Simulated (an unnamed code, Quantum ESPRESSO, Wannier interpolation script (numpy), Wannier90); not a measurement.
# Spin Hall response of HfPd, part 2 of 3

Wanted: a Wannier model of HfPd with spin–orbit coupling and its spin Hall conductivity.

Quantum ESPRESSO and Wannier90; PBE, plane waves, spinors with spin–orbit coupling; Wannier interpolation.

So far. Step 2 (Self-consistent run): The run, held to time reversal, converged; its Fermi energy lies at 17.90 eV on this program's zero. Step 6 (A changed input): The number of functions must equal the number of projections that were written, unless a subset of them is selected.

In doubt: a PseudoDojo file used here is known to give poor structures and forces, which bears on pressures, cells, forces and phonons.

## Step 7: Subspace and localisation

Level of this step: PBE plane-wave DFT on spinors with spin-orbit coupling, PseudoDojo norm-conserving fully relativistic potentials; Wannier functions (Wannier90).

Wannier90 first disentangles the subspace, then fixes the gauge.

The input, w.win:

```
num_wann = 36
num_bands = 74
exclude_bands = 1-16
dis_win_max = 56.3
dis_froz_max = 20.9
dis_num_iter = 200
dis_conv_tol = 1e-7
dis_mix_ratio = 0.8
num_iter = 200
conv_tol = 1e-6
conv_window = 4
num_print_cycles = 50
guiding_centres = true
spinors = true
spn_formatted = true
write_u_matrices = true
begin projections
f=0.000000,0.000000,0.000000:s;p;d
f=0.500000,0.500000,0.500000:s;p;d
end projections
begin unit_cell_cart
ang
 3.30558441 0.00000000 0.00000000
 0.00000000 3.30558441 0.00000000
 0.00000000 0.00000000 3.30558441
end unit_cell_cart
begin atoms_frac
Hf 0.00000000 0.00000000 0.00000000
Pd 0.50000000 0.50000000 0.50000000
end atoms_frac
mp_grid = 4 4 4
begin kpoints
 0.0000000000 0.0000000000 0.0000000000
 0.0000000000 0.0000000000 0.2500000000
 0.0000000000 0.0000000000 0.5000000000
 ... (the rest of the uniform mesh)
end kpoints
```

Launch:

```bash
OMP_NUM_THREADS=1 mpirun -n 2 wannier90.x w > wannier90.out
```

The program printed:

```text
[excerpt: banners, tables of k-points and intermediate centres left out]
                                    SYSTEM
                                    ------
                              Lattice Vectors (Ang)
                    a_1     3.305584   0.000000   0.000000
                    a_2     0.000000   3.305584   0.000000
                    a_3     0.000000   0.000000   3.305584
                   Unit Cell Volume:      36.11975  (Ang^3)
                        Reciprocal-Space Vectors (Ang^-1)
                    b_1     1.900779   0.000000   0.000000
                    b_2     0.000000   1.900779   0.000000
                    b_3     0.000000   0.000000   1.900779
 *----------------------------------------------------------------------------*
 |   Site       Fractional Coordinate          Cartesian Coordinate (Ang)     |
 +----------------------------------------------------------------------------+
 | hf   1   0.00000   0.00000   0.00000   |    0.00000   0.00000   0.00000    |
 | pd   1   0.50000   0.50000   0.50000   |    1.65279   1.65279   1.65279    |
 *----------------------------------------------------------------------------*
                                ------------
                                K-POINT GRID
                                ------------
             Grid size =  4 x  4 x  4      Total points =   64
 *---------------------------------- MAIN ------------------------------------*
 |  Number of Wannier Functions               :                36             |
 |  Number of Objective Wannier Functions     :                36             |
 |  Number of input Bloch states              :                74             |
[... cut ...]
  WF centre and spread    4  (  0.000000,  0.000007, -0.907273 )     1.22986116
  WF centre and spread    5  (  0.907244, -0.000011, -0.000012 )     1.23028057
  WF centre and spread    6  ( -0.907266,  0.000006,  0.000009 )     1.23005791
  WF centre and spread    7  (  0.000006, -0.907271, -0.000011 )     1.23010537
  WF centre and spread    8  (  0.000001, -0.907271,  0.000010 )     1.22992021
  WF centre and spread    9  (  0.000014, -0.000001,  0.907272 )     1.22983044
  WF centre and spread   10  ( -0.000000,  0.000007,  0.907250 )     1.23023884
  WF centre and spread   11  (  0.000005, -0.000000, -0.000005 )     1.19363949
  WF centre and spread   12  (  0.000000, -0.000000,  0.000004 )     1.19364316
  WF centre and spread   13  ( -0.000000, -0.000002, -0.000005 )     1.19364592
  WF centre and spread   14  ( -0.000000,  0.000002,  0.000004 )     1.19364440
  WF centre and spread   15  ( -0.907276,  0.000003, -0.000011 )     1.22980771
  WF centre and spread   16  (  0.907262,  0.000009,  0.000011 )     1.23005884
  WF centre and spread   17  (  0.000005,  0.000001,  0.000000 )     1.19364640
  WF centre and spread   18  (  0.000000,  0.000003,  0.000000 )     1.19364607
  WF centre and spread   19  (  2.384371,  1.648263,  1.652497 )     1.06146557
  WF centre and spread   20  (  0.921148,  1.651792,  1.652334 )     1.06147415
  WF centre and spread   21  (  1.653124,  1.652613,  2.384450 )     1.06146446
  WF centre and spread   22  (  1.652341,  1.652595,  2.384442 )     1.06146654
  WF centre and spread   23  (  0.921136,  1.656338,  1.653059 )     1.06149351
  WF centre and spread   24  (  2.384439,  1.653738,  1.653230 )     1.06147104
  WF centre and spread   25  (  1.656818,  2.384588,  1.652961 )     1.06164561
  WF centre and spread   26  (  1.651818,  2.384449,  1.652983 )     1.06149437
  WF centre and spread   27  (  1.652566,  1.652989,  0.921151 )     1.06146319
  WF centre and spread   28  (  1.653238,  1.652990,  0.921150 )     1.06146071
  WF centre and spread   29  (  1.652724,  1.652792,  1.652814 )     0.67439348
  WF centre and spread   30  (  1.652796,  1.652792,  1.652803 )     0.67439714
  WF centre and spread   31  (  1.652792,  1.652791,  1.652808 )     0.67439835
  WF centre and spread   32  (  1.652792,  1.652791,  1.652796 )     0.67439786
  WF centre and spread   33  (  1.648838,  0.921340,  1.652602 )     1.06138578
  WF centre and spread   34  (  1.653764,  0.921152,  1.652596 )     1.06148030
  WF centre and spread   35  (  1.652756,  1.653438,  1.652790 )     0.67440762
  WF centre and spread   36  (  1.652795,  1.652824,  1.652792 )     0.67439520
  Sum of centres and spreads ( 29.750285, 29.750290, 29.750259 )    38.70668654
         Spreads (Ang^2)       Omega I      =    32.052108425
        ================       Omega D      =     0.002118677
                               Omega OD     =     6.652459437
    Final Spread (Ang^2)       Omega Total  =    38.706686539
 Writing checkpoint file w.chk... done
 *---------------------------------------------------------------------------*
 |                               PLOTTING                                    |
 *---------------------------------------------------------------------------*
 *===========================================================================*
 *===========================================================================*
 All done: wannier90 exiting
```

This step gave:

* gauge-invariant spread: 32.05 Å²
* diagonal spread: 0.002119 Å²
* off-diagonal spread: 6.652 Å²
* total spread: 38.71 Å²

## Step 8: Check of the interpolation

Before any sum the model is held against the path.

The input, w.win:

```
(the same file with)
geninterp = true
```

Launch:

```bash
OMP_NUM_THREADS=1 postw90.x w > geninterp.out
```

The program printed:

```text
[excerpt: banners, tables of k-points and intermediate centres left out]
                                    SYSTEM
                                    ------
                              Lattice Vectors (Ang)
                    a_1     3.305584   0.000000   0.000000
                    a_2     0.000000   3.305584   0.000000
                    a_3     0.000000   0.000000   3.305584
                   Unit Cell Volume:      36.11975  (Ang^3)
                        Reciprocal-Space Vectors (Ang^-1)
                    b_1     1.900779   0.000000   0.000000
                    b_2     0.000000   1.900779   0.000000
                    b_3     0.000000   0.000000   1.900779
 *----------------------------------------------------------------------------*
 |   Site       Fractional Coordinate          Cartesian Coordinate (Ang)     |
 +----------------------------------------------------------------------------+
 | hf   1   0.00000   0.00000   0.00000   |    0.00000   0.00000   0.00000    |
 | pd   1   0.50000   0.50000   0.50000   |    1.65279   1.65279   1.65279    |
 *----------------------------------------------------------------------------*
 *-------------------------------- POSTW90 -----------------------------------*
 |  Number of Wannier Functions               :                36             |
 |  Number of electrons per state             :                 1             |
 |  Scissor shift applied to conduction bands :             0.000             |
 |  Number of valence bands                   :       not defined             |
 |  Fermi energy (eV)                         :             0.000             |
 |  Output verbosity (1=low, 5=high)          :                 1             |
 |  Timing Level (1=low, 5=high)              :                 1             |
[... cut ...]
 |  Global interpolation k-points defined     :                 F             |
 *----------------------------------------------------------------------------*
 *----------------------------------------------------------------------------*
 *------------------------Generic Band Interpolation--------------------------*
 |  Compute Properties at given k-points      :                 T             |
 |  Calculate band gradients                  :                 F             |
 |  Write data into a single file             :                 T             |
 *----------------------------------------------------------------------------*
 *---------------------------------- K-MESH ----------------------------------*
 +----------------------------------------------------------------------------+
 |                    Distance to Nearest-Neighbour Shells                    |
 |                    ------------------------------------                    |
 |          Shell             Distance (Ang^-1)          Multiplicity         |
 |          -----             -----------------          ------------         |
 +----------------------------------------------------------------------------+
 | The b-vectors are chosen automatically                                     |
 | The following shells are used:                       1                     |
 +----------------------------------------------------------------------------+
 |                        Shell   # Nearest-Neighbours                        |
 |                        -----   --------------------                        |
 |                          1               6                                 |
 +----------------------------------------------------------------------------+
 | Completeness relation is fully satisfied [Eq. (B1), PRB 56, 12847 (1997)]  |
 +----------------------------------------------------------------------------+
 |                  b_k Vectors (Ang^-1) and Weights (Ang^2)                  |
 |                  ----------------------------------------                  |
 |            No.         b_k(x)      b_k(y)      b_k(z)        w_b           |
 |            ---        --------------------------------     --------        |
 +----------------------------------------------------------------------------+
 |                           b_k Directions (Ang^-1)                          |
 |                           -----------------------                          |
 |            No.           x           y           z                         |
 |            ---        --------------------------------                     |
 +----------------------------------------------------------------------------+
 Reading restart information from file w.chk :
 written on   at 22:26:13 ... done
 *---------------------------------------------------------------------------*
 |                      Generic Band Interpolation routines                  |
 *---------------------------------------------------------------------------*
 |                                All done.                                  |
 *---------------------------------------------------------------------------*
 *===========================================================================*
 *===========================================================================*
 All done: postw90 exiting
```

Wannier model against the run's bands. The electronic bands at the labelled points (eV, zero at the Fermi level; # counts the bands kept):

| point | #11 | #12 | #13 | #14 | #15 | #16 | #17 | #18 |
| --- | --- | --- | --- | --- | --- | --- | --- | --- |
| Γ | -3.15 | -3.15 | 0.74 | 0.74 | 0.74 | 0.74 | 4.42 | 4.42 |
| halfway | -3.09 | -3.09 | -0.02 | -0.02 | 0.62 | 0.62 | 2.09 | 2.09 |
| X | -2.93 | -2.93 | -1.03 | -1.03 | -0.94 | -0.94 | 0.94 | 0.94 |
| halfway | -2.07 | -2.07 | -1.37 | -1.37 | 0.41 | 0.41 | 1.30 | 1.30 |
| M | -1.17 | -1.17 | 0.11 | 0.11 | 0.66 | 0.66 | 1.32 | 1.32 |
| halfway | -3.19 | -3.19 | 0.20 | 0.20 | 0.72 | 0.72 | 0.84 | 0.84 |
| Γ | -3.15 | -3.15 | 0.74 | 0.74 | 0.74 | 0.74 | 4.42 | 4.42 |
| halfway | -3.71 | -3.71 | 0.62 | 0.62 | 0.63 | 0.63 | 1.89 | 1.89 |
| R | -2.21 | -2.21 | -2.14 | -2.14 | -2.14 | -2.14 | 4.83 | 4.83 |
| halfway | -1.86 | -1.86 | -1.47 | -1.47 | 0.21 | 0.21 | 1.60 | 1.60 |
| X | -2.93 | -2.93 | -1.03 | -1.03 | -0.94 | -0.94 | 0.94 | 0.94 |

The same for DFT:

```
point    #11    #12    #13    #14    #15    #16   #17   #18
    Γ  -3.15  -3.15   0.74   0.74   0.74   0.74  4.36  4.36
    X  -2.93  -2.93  -1.03  -1.03  -0.94  -0.94  0.94  0.94
    M  -1.17  -1.17   0.11   0.11   0.66   0.66  1.32  1.32
    Γ  -3.15  -3.15   0.74   0.74   0.74   0.74  4.36  4.36
    R  -2.21  -2.21  -2.14  -2.14  -2.14  -2.14  4.82  4.82
    X  -2.93  -2.93  -1.03  -1.03  -0.94  -0.94  0.94  0.94
```

Numbers from this step:

- miss along the path near the Fermi energy, r.m.s.: 0.019 eV
- miss along the path near the Fermi energy, largest: 0.0884 eV

## Step 9: Sums over the zone

The spin Berry curvature peaks sharply where spin–orbit coupling splits states near the Fermi energy, so the sum is repeated on finer meshes, and a temperature smooths the occupation step.

A script takes Wannier90's subspace and gauge as they are, with no iterations of its own, and reads the exact spin matrices. Pairs of states closer than 0.02 eV are damped in the spin and orbital sums (the key broadening serves the optics alone). Meshes are rounded to multiples of the Wannier mesh, and the results are averaged over the point group, which imposes its zeros and equalities. 

The input, berry.in:

```
seed = w
model = wannier90
reduce_mesh = true
fermi_energy = 17.89669
temperature = 300
threads = 2
electrons = 14
meshes = 24 24 24  52 52 52  76 76 76
outer_window = 9.65 56.3
frozen_window = 9.65 20.9
broadening = 0.2
```

Launch:

```bash
python berry.py berry.in
```

The program printed:

```text
Wannier interpolation of Berry-phase quantities

 bands 74, functions 36, k-points 64 (4 4 4), neighbours 6
 states in the outer window: 66 to 72; frozen: 16 to 22
 subspace: Omega_I = 32.0521 A^2 [...]; least singular value of the projections 5.69e-02; [...]; share on the trial orbitals 0.9732
 total spread 38.7067 A^2
   n      centre (A)                     spread (A^2)
   1    0.0000    0.9073    0.0000     1.2301
   2    0.0000    0.9073    0.0000     1.2302
   3    0.0000    0.0000   -0.9072     1.2302
   4    0.0000    0.0000   -0.9073     1.2299
   5    0.9072    0.0000    0.0000     1.2303
   6   -0.9073    0.0000    0.0000     1.2301
[...]
sums are averaged over 96 operations of the point group (48 with time reversal)
 Fermi level of the model for 14 electrons at 300 K: 17.8780 eV (-19 meV from the typed one)
 model ready after 5 s

 anomalous Hall conductivity at the Fermi level (S/cm)
   mesh            T = 0: yz          zx          xy    |  T: yz          zx          xy       seconds   points summed
   24   24   24          0.0         0.0         0.0  |         0.0         0.0         0.0      16.1     13824
   52   52   52          0.0         0.0         0.0  |         0.0         0.0         0.0       6.4      5376
   76   76   76          0.0         0.0         0.0  |         0.0         0.0         0.0      16.4     14080
 mesh 24 24 24: spin Hall z:xy x:yz y:zx     388.6     388.6     388.6; orbital    3508.8    3508.8    3508.8; Nernst   0.000   0.000   0.000
 mesh 52 52 52: spin Hall z:xy x:yz y:zx     360.1     360.1     360.1; orbital    3507.7    3507.7    3507.7; Nernst   0.000   0.000   0.000
 mesh 76 76 76: spin Hall z:xy x:yz y:zx     360.1     360.1     360.1; orbital    3520.7    3520.7    3520.7; Nernst   0.000   0.000   0.000
 largest part removed by the averaging on the shifted mesh 24 24 24 (noise of model and mesh): ahc 1, shc 25, ohc 72

 at the Fermi level, T = 300 K: states below 14.001, density of states 1.704 /eV a cell
[...]
plasma energies xx yy zz (eV):    6.274    6.274    6.274
[...]
spin Hall conductivity ((hbar/e) S/cm); rows current, columns field
   x         0.0        0.0        0.0
             0.0        0.0      360.1
             0.0     -360.1        0.0
   y         0.0        0.0     -360.1
             0.0        0.0        0.0
           360.1        0.0        0.0
   z         0.0      360.1        0.0
          -360.1        0.0        0.0
             0.0        0.0        0.0
 orbital (atom-centred) Hall conductivity ((hbar/e) S/cm); rows current, columns field
   x         0.0        0.0        0.0
             0.0        0.0     3520.7
             0.0    -3520.7        0.0
   y         0.0        0.0    -3520.7
             0.0        0.0        0.0
          3520.7        0.0        0.0
   z         0.0     3520.7        0.0
         -3520.7        0.0        0.0
             0.0        0.0        0.0
[...]
done after 44 s
```

Wall time 44 s (2 threads); peak memory 0.35 GiB; 86 s of CPU time.

The model follows the run's bands within 1.5 eV of the Fermi energy to 19 meV r.m.s. and 88 meV at worst, inside the 50 and 400 meV that were set as limits.

On the meshes from coarse to fine the spin Hall component z:xy at 300 K reads 389, 360 and 360 (hbar/e) S/cm. The last step changes it by under 1 %, so at the Fermi energy the sum has settled for this model.

T = 300 K, mesh [76, 76, 76]. Table of spin Hall conductivity, z:xy = x:yz = y:zx by shift of the Fermi energy, zero at the neutral filling:

```csv
shift of the Fermi energy (eV),"spin Hall conductivity, z:xy = x:yz = y:zx ((hbar/e) S/cm)"
-1.50,901
-1.35,833
-1.20,491
-1.05,340
-0.95,298
-0.80,304
-0.65,358
-0.50,417
-0.35,453
-0.20,456
-0.05,394
0.00,360
0.05,316
0.20,189
0.35,80
0.50,-50.6
0.65,-350
0.80,-580
0.95,-547
1.05,-479
1.20,-387
1.35,-527
1.50,-686
```

The orbital current is built from atom-centred L of all projected shells; its size, and at times its sign, hang on that choice and on the model.

T = 300 K, mesh [76, 76, 76]. The orbital Hall conductivity, z:xy = x:yz = y:zx by shift of the Fermi energy, zero at the neutral filling:

```csv
shift of the Fermi energy (eV),"orbital Hall conductivity, z:xy = x:yz = y:zx ((hbar/e) S/cm)"
-1.50,926
-1.40,964
-1.30,939
-1.20,1018
-1.10,1124
-1.00,1203
-0.90,1285
-0.80,1387
-0.65,1597
-0.55,1797
-0.45,2044
-0.35,2341
-0.25,2713
-0.15,3078
-0.05,3373
0.00,3521
0.05,3675
0.15,3965
0.25,4197
0.35,4324
0.45,4325
0.55,4245
0.65,4038
0.80,2599
0.90,2400
1.00,2672
1.10,3028
1.20,3411
1.30,3712
1.40,3896
1.50,3869
```

Lorentzian half width 0.2 eV; sound only where both levels lie in the frozen window. Table of interband conductivity, Re xx = Re yy = Re zz by photon energy:

photon energy (eV), interband conductivity, Re xx = Re yy = Re zz (S/cm) and a bar from the least value:
```
    0.000       1755 
    0.200       1929 #
    0.400       2646 ####
    0.600       3581 #########
    0.800       3991 ###########
    1.000       3745 ##########
    1.200       3170 #######
    1.400       2899 ######
    1.600       2812 #####
    1.800       2708 #####
    2.000       2520 ####
    2.200       2196 ##
    2.400       1889 #
    2.600       1757 
    2.800       1849 
    3.000       2110 ##
    3.200       2513 ####
    3.400       3051 #######
    3.600       3728 ##########
    3.800       4588 ##############
    4.000       5575 ###################
    4.200       6553 ########################
    4.400       7314 ############################
    4.600       7716 ##############################
    4.800       7657 ##############################
    5.000       7285 ############################
    5.200       7176 ###########################
    5.400       7326 ############################
    5.600       7512 #############################
    5.800       7691 ##############################
    6.000       7566 #############################
```

(Continued in part 3 of 3.)

[Logs and program files are shortened in this print: banners, set-up blocks, solver, clock and traceback lines can be left out without a mark of their own.]

[Logs are printed without paths, hosts, clocks, repeated set-up lines and the standing remarks that a program may print on its own settings, such as how far it seeks lower states.]

[Hosts, paths, dates, database ids (printed as entryN), source tags and the programs' standing remarks are cut or masked in the printed files.]

[Where a cell is said to come from a database of computed structures, the database is the Materials Project.]

[Lattice constants of own cells that a recipe calls measured were typed without a cited source.]

[This study's Quantum ESPRESSO runs used version 7.5.]
